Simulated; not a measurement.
# GaP (F-43m): modes against uniaxial strain along [001], part 3 of 3

Aim: how do the optical modes of GaP (F-43m) shift and split under this strain?

DFT PBE, scalar-relativistic, plane waves, PAW; PAW set soft_1.

So far, gap on the k-mesh (eV): step 2 (relaxation) 1.58; step 4 (modes at rest) 1.58; step 5 (a member of the series: uniaxial strain of +4 % along [001]) 1.32; step 6 (zone-centre modes of the member: uniaxial strain of +4 % along [001]) 1.32; step 7 (relaxation of a member: uniaxial strain of -4 % along [001]) 1.13. Also mean high-frequency dielectric constant: step 4 10.6; step 6 10.9.

### Step 8. Zone-centre modes of the member: uniaxial strain of -4 % along [001]

The zone-centre modes follow for uniaxial strain of -4 % along [001], with the response to a field.

File input.yaml:

```yaml
crystal:
  lattice:
    - [0.0, 2.7883305475, 2.643129538]
    - [2.7883305475, 0.0, 2.643129538]
    - [2.7883305475, 2.7883305475, 0.0]
  atoms:
    - { symbol: P, position: [0.75, 0.75, 0.75] }
    - { symbol: Ga, position: [0.0, 0.0, 0.0] }
kpoints:
  mp_grid: { grid: [12, 12, 12] }
hamiltonian:
  xc: pbe
  pseudopotentials: { kind: paw, paw: { folder: soft_1 } }
scf:
  occupations: { method: fixed }
output:
  eigenvalues: true
phonons:
  method: dfpt
  dielectric: true
  rigid_motions: translations
```

Started as:

```console
dft run input.yaml --threads 4 --pin off --max-ram 10240MiB --backend cpu --events-out ev --progress --plain --runs-dir out
```

Numbers of over 12 decimals in the logs are rounded to 6 here.

What it wrote:

```text
[...]
Crystal: 2 atoms, lattice volume = 41.100 Å³
Basis set: ecut = 420 eV, 821 PW (Γ), exchange–correlation on 54×54×54 points (8 copies of the dense FFT grid, shifted against one another)
Bands: 13, of which v1, the nominal top of the filled ones, is band 9 counted from 1 (8 counted from 0)
Symmetry: 8 space group operations
k-points: 868 of 1728 (irreducible under 1 space group operation, time reversal used)
[...]
optical modes at Γ + LO–TO along q̂ = [1.0000, 0.0000, 0.0000]:
      ω (cm⁻¹)  modes    IR ((D/Å)²/amu)
[...]
optical modes at Γ + LO–TO along q̂ = [0.0000, 1.0000, 0.0000]:
      ω (cm⁻¹)  modes    IR ((D/Å)²/amu)
[...]
350.49      1             5.5061
        386.56      1             5.5061
  optical modes at Γ + LO–TO along q̂ = [0.0000, 0.0000, 1.0000]:
      ω (cm⁻¹)  modes    IR ((D/Å)²/amu)
        350.49      2            11.0121
        379.05      1             4.3869
[key lines of the parts left out:]
SCF converged after 8 iterations
Free energy (F): -4539.545763 eV
Fermi energy:    7.062786 eV
```

The job ended after 1.9 min (4 threads of Arm Neoverse V1, shared host; peak memory 1.8 GiB).

Numbers from this step:

- sum-rule residual before enforcement: 8.74e-5 eV/Å²
- miss of the charge sum rule: 3.53e-4 e
- estimated error of the dielectric tensor: 0.03324
- estimated error of the Born charges: 0.01373 e
- highest optical mode at the zone centre (no LO-TO term): 350.5 cm⁻¹
- lowest optical zone-centre mode: 348.5 cm⁻¹
- mean high-frequency dielectric constant: 10.58
- largest Born charge (third of the trace): -2.181 e
- mean static dielectric constant: 12.76
- top of the zone-centre spectrum with the field: 386.6 cm⁻¹

Without the LO-TO term. Patterns of degenerate modes are one choice out of their space. The modes at Γ (shares of kinetic energy by element, %):

```tsv
mode	frequency (cm⁻¹)	symmetry	P %	Ga %
1	0.0	acoustic	31	69
2	0.0	acoustic	31	69
3	0.0	acoustic	31	69
4	348.5	B2	69	31
5	350.5	E	69	31
6	350.5	E	69	31
```

Transverse modes. Lines of the infrared spectrum (strongest = 100):

```tsv
position (cm⁻¹)	label	relative intensity
348	B2	40
350	E	100
```

Without the LO-TO term the lowest optical mode is real, 349 cm⁻¹, and the highest lies at 350.5 cm⁻¹.

The log warns of the k mesh: “the force constants stand on the 12×12×12 k-mesh, whose period is 12.47 times the interband length at k = (0.0000, 0.0000, 0.0000), direct gap 1.503 eV, under 14: take them and everything formed from them as unconverged”. So the frequencies of this run count as unconverged too.

### Step 9. All members side by side

The members are set side by side, also those not shown above.

Stress is positive in compression; energies are extrapolated to zero smearing, and E0 is that at rest; the axis is the direction of the strain; the edges not held and the atoms are relaxed in each cell. State of the crystal along the series:

```tsv
strain (%)	stress along the axis (GPa)	free strain along [100] (%)	free strain along [010] (%)	E - E0 (meV/atom)	gap on mesh (eV)	ε∞ along the axis	ε∞ across the axis, mean	ε0 along the axis	ε0 across the axis, mean	largest Born charge in size, a third of the trace (e)	top mode with the field, highest of q along x, y and z (cm⁻¹)
-4	3.534	1.274	1.274	9.588	1.128	10.26	10.75	12.13	13.07	2.181	386.6
-3	2.701	0.9393	0.9393	5.434	1.257	10.33	10.69	12.28	12.99	2.183	384.9
-2	1.833	0.6158	0.6158	2.432	1.386	10.41	10.65	12.45	12.92	2.186	383.1
-1	0.9329	0.3035	0.3035	0.6138	1.515	10.51	10.63	12.64	12.88	2.19	381.2
0	0.006546	0	0	0	1.578	10.62	10.62	12.85	12.85	2.196	379.1
1	-0.9515	-0.2866	-0.2866	0.613	1.519	10.74	10.63	13.08	12.85	2.204	378.4
2	-1.929	-0.5646	-0.5646	2.47	1.456	10.88	10.65	13.34	12.87	2.213	377.6
3	-2.925	-0.8311	-0.8311	5.587	1.389	11.03	10.69	13.62	12.91	2.223	376.4
4	-3.937	-1.086	-1.086	9.97	1.318	11.19	10.75	13.92	12.97	2.234	375
```

Without the LO-TO term; optical modes are counted from below at rest and tracked from member to member by their patterns, and modes that stay within 0.3 cm⁻¹ of each other stand once; labels, where given, are those at rest; the edges not held and the atoms are relaxed in each cell. Optical modes along the series:

```tsv
strain (%)	optical mode 1 T2, doublet (cm⁻¹)	optical mode 2 T2, singlet (cm⁻¹)
-4	350.5	348.5
-3	349.3	348
-2	347.9	347.1
-1	346.3	346
0	344.6	344.6
1	342.7	342.9
2	340.6	341
3	338.4	338.8
4	336.1	336.2
```

Value and slope at zero strain of a cubic (a lower polynomial where under five rows exist) through the rows within 2 % of rest. Slopes at rest:

```tsv
mode	frequency (cm⁻¹)	shift per percent of strain (cm⁻¹)	shift per GPa of compressive stress (cm⁻¹)
optical mode 1 T2, doublet	344.6	-1.83	1.94
optical mode 2 T2, singlet	344.6	-1.54	1.63
```

### Step 10. Outcome

| Quantity | Value |
| --- | --- |
| members | 9 |
| highest optical mode at the zone centre (no LO-TO term), at rest | 344.6 cm⁻¹ |
| Young’s modulus along [001] | 94.3 GPa |
| optical mode 1 T2, doublet, shift per percent | -1.83 cm⁻¹ |
| optical mode 2 T2, singlet, shift per percent | -1.54 cm⁻¹ |

**Reading.** The stress changes by 0.94 GPa for each percent, a Young’s modulus of 94 GPa along [001]. For each percent the free edge responds with -0.30 %. The strain lowers the symmetry: the level at 344.6 cm⁻¹ splits, into 350.5 and 348.5 cm⁻¹ at -4 %. The fastest shift in the table of slopes is -1.8 cm⁻¹ for each percent (optical mode 1 T2, doublet), or 1.9 cm⁻¹ for each GPa of compressive stress. For small strain, the measured shift of a line that Raman or infrared light can see, divided by its slope, estimates the stress, if the state of stress is of this kind. For infrared-active modes these slopes hold for the transverse lines; longitudinal ones carry the field and shift otherwise. With the field response the log warns that the k mesh is coarse for the force constants too, so the frequencies are to be taken as unconverged. These are harmonic frequencies at zero temperature: anharmonic shifts, linewidths and thermal expansion are left out. Only the zone centre was solved, so an instability at another wavevector cannot show here.

[Logs are printed without paths, hosts, clocks, repeated set-up lines and the standing remarks that a program may print on its own settings, such as how far it seeks lower states.]

[Hosts, paths, dates, database ids (printed as entryN), source tags and the programs' standing remarks are cut or masked in the printed files.]
